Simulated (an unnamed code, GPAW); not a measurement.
# Accuracy in the optics of HfS2 (model structure), part 2 of 2

Aim: to see which settings the spectrum of HfS2 (model structure) depends on. The structure is a model built here, which may or may not match a known phase. The cell is first relaxed with the unnamed code.

GPAW 26.7.0; DFT, revPBE, plane-wave PAW (GPAW data sets), scalar-relativistic, RPA, optical limit.

So far. Step 6 (Broadening, 0.3 eV): The static polarisability goes from 3.37 to 3.35 Å and the strongest peak goes from 6.20 to 6.26 eV.

### Step 8. Another setting tried

In this try the input is made faulty on purpose, to show what that does.

df.py reads:

```python
from gpaw.response.df import DielectricFunction

df = DielectricFunction('full.gpw', frequencies={'type': 'nonlinear', 'domega0': 0.03, 'omega2': 8},
                        ecut=50,
                        eta=0.1,
                        nbands=88,
                        truncation='2D',
                        txt='df.txt')
for direction in ['x']:
    df.get_polarizability(xc='RPA', direction=direction, filename=f'df_{direction}.csv')
```

On the command line:

```console
OMP_NUM_THREADS=1 python df.py
```

Numbers of over 12 decimals in the logs are rounded to 6 here.

What it wrote:

```text

--- standard output ---
[traceback left out]
AssertionError: (88, 34)
```

The run ended with an error.

The fault put into the input: more bands than the ground-state file holds.

The cure is to go back to the base run's input.

### Step 9. Local-field cutoff, 20 eV

The size of the dielectric matrix is changed.

df.py reads:

```python
from gpaw.response.df import DielectricFunction

df = DielectricFunction('full.gpw', frequencies={'type': 'nonlinear', 'domega0': 0.03, 'omega2': 8},
                        ecut=20,
                        eta=0.1,
                        nbands=28,
                        truncation='2D',
                        txt='df.txt')
for direction in ['z']:
    df.get_polarizability(xc='RPA', direction=direction, filename=f'df_{direction}.csv')
```

On the command line:

```console
OMP_NUM_THREADS=1 python df.py
```

What it wrote:

```text
Using integrator: PointIntegrator
NonLinearFrequencyDescriptor(from 0.000 to 75.754 eV, 514 points)
Nonperiodic BCs:  [False False  True]
Using integrator: PointIntegrator
NonLinearFrequencyDescriptor(from 0.000 to 75.754 eV, 514 points)
Nonperiodic BCs:  [False False  True]

Calculating chi0 body with:
    Ground state adapter containing:
    Number of spins: 1
    Number of kpoints: 324
    Number of irreducible kpoints: 164
    Number of completely occupied states: 12
    Number of partially occupied states: 12

    Linear response parametrization:
    q_c: [0.0, 0.0, 0.0]
[...]
Calculating chi0 optical extensions with:
    Ground state adapter containing:
    Number of spins: 1
    Number of kpoints: 324
    Number of irreducible kpoints: 164
    Number of completely occupied states: 12
    Number of partially occupied states: 12

    Linear response parametrization:
    Number of frequency points: 514
    Planewave cutoff: 20.0
    Number of bands: 28
    Number of planewaves: 55
    Broadening (eta): 0.1
Integrating chi0 head and wings.

Symmetries of q_c:
    Direct symmetries (Uq -> q): 2
    Indirect symmetries (TUq -> q): 0
In total 2 allowed symmetries.

164 groups of equivalent kpoints. 49.382716% reduction.

Integral kind: spectral function wings
```

The local-field cutoff is low, so local fields may not be converged.

The runs together. Table of Im polarisability per area by photon energy; read off at these points:

| photon energy (eV) | base run (Å) | local-field cutoff, 20 eV (Å) |
| --- | --- | --- |
| 0.00 | 0 | 0 |
| 0.20 | 5.8e-5 | 5.9e-5 |
| 0.40 | 1.2e-4 | 1.2e-4 |
| 0.60 | 1.8e-4 | 1.8e-4 |
| 0.80 | 2.4e-4 | 2.4e-4 |
| 1.00 | 3.0e-4 | 3.1e-4 |
| 1.20 | 3.7e-4 | 3.8e-4 |
| 1.40 | 4.4e-4 | 4.6e-4 |
| 1.60 | 5.3e-4 | 5.5e-4 |
| 1.80 | 6.2e-4 | 6.5e-4 |
| 2.00 | 7.4e-4 | 7.9e-4 |
| 2.20 | 9.4e-4 | 0.00103 |
| 2.40 | 0.00140 | 0.00164 |
| 2.60 | 0.00257 | 0.00326 |
| 2.80 | 0.00360 | 0.00475 |
| 3.00 | 0.00407 | 0.00529 |
| 3.20 | 0.00397 | 0.00494 |
| 3.40 | 0.00462 | 0.00568 |
| 3.60 | 0.00669 | 0.00824 |
| 3.80 | 0.0119 | 0.0140 |
| 4.00 | 0.0151 | 0.0167 |
| 4.20 | 0.0137 | 0.0148 |
| 4.29 | 0.0159 | 0.0168 |
| 4.40 | 0.0134 | 0.0137 |
| 4.60 | 0.0120 | 0.0121 |
| 4.80 | 0.00966 | 0.00951 |
| 5.00 | 0.00814 | 0.00814 |
| 5.20 | 0.0105 | 0.0105 |
| 5.40 | 0.0149 | 0.0146 |
| 5.60 | 0.0169 | 0.0158 |
| 5.80 | 0.0181 | 0.0169 |
| 6.00 | 0.0282 | 0.0272 |
| 6.20 | 0.0537 | 0.0500 |
| 6.40 | 0.0652 | 0.0597 |
| 6.44 | 0.0685 | 0.0621 |
| 6.60 | 0.0542 | 0.0485 |
| 6.71 | 0.0613 | 0.0554 |
| 6.80 | 0.0561 | 0.0504 |
| 7.00 | 0.0417 | 0.0381 |
| 7.20 | 0.0412 | 0.0370 |
| 7.40 | 0.0342 | 0.0318 |
| 7.60 | 0.0437 | 0.0423 |
| 7.80 | 0.0400 | 0.0387 |

### Step 10. Result

Missteps, static runs and runs along another axis are left out of this table.

The runs compared:

```
no.                       run  static polarisability along x (Å)  strongest absorbance peak (eV)
  1  dielectric function, RPA                              3.367                           6.203
  2        broadening, 0.3 eV                              3.346                           6.255
  3           tetrahedron sum                              3.279                           6.246
```

### Step 11. What came out

```yaml
static_polarisability_along_x: 3.37 Å
strongest_absorbance_peak: 6.20 eV
peak_absorbance: 14.3 %
```

**Reading.** The static polarisability, missteps apart, moves most in “tetrahedron sum” (-3 %). It changes by under 1 % in “broadening, 0.3 eV”. In the base run the highest peak of the absorbance is 14.3 % of normally incident light, at 6.20 eV (E ∥ x, up to 8 eV). Across the runs of step 10 the static polarisability along x runs from 3.28 Å (tetrahedron sum) to 3.37 Å (dielectric function, RPA). Excitons and phonon-assisted transitions are missing; revPBE gaps are as a rule too small, which pulls the onset down and the polarisability up. Spin-orbit coupling is left out although heavy atoms are present. The sum runs over mesh points, so small or evenly spaced maxima can still be ripples of the mesh. The curves end at 8 eV, about where the summed bands run out. GPAW gives the polarisability directly, with the Coulomb interaction cut off across the sheet. In this version of GPAW the matrix elements of the optical limit are incomplete, which can lower ε − 1 by up to a tenth where first-row anions or d states rule, and shift it by more in d metals.

[Machine, clock and banner lines and Python warnings are left out of the logs.]

[Logs are printed without paths, hosts, clocks, repeated set-up lines and the standing remarks that a program may print on its own settings, such as how far it seeks lower states.]

[Hosts, paths, dates, database ids (printed as entryN), source tags and the programs' standing remarks are cut or masked in the printed files.]
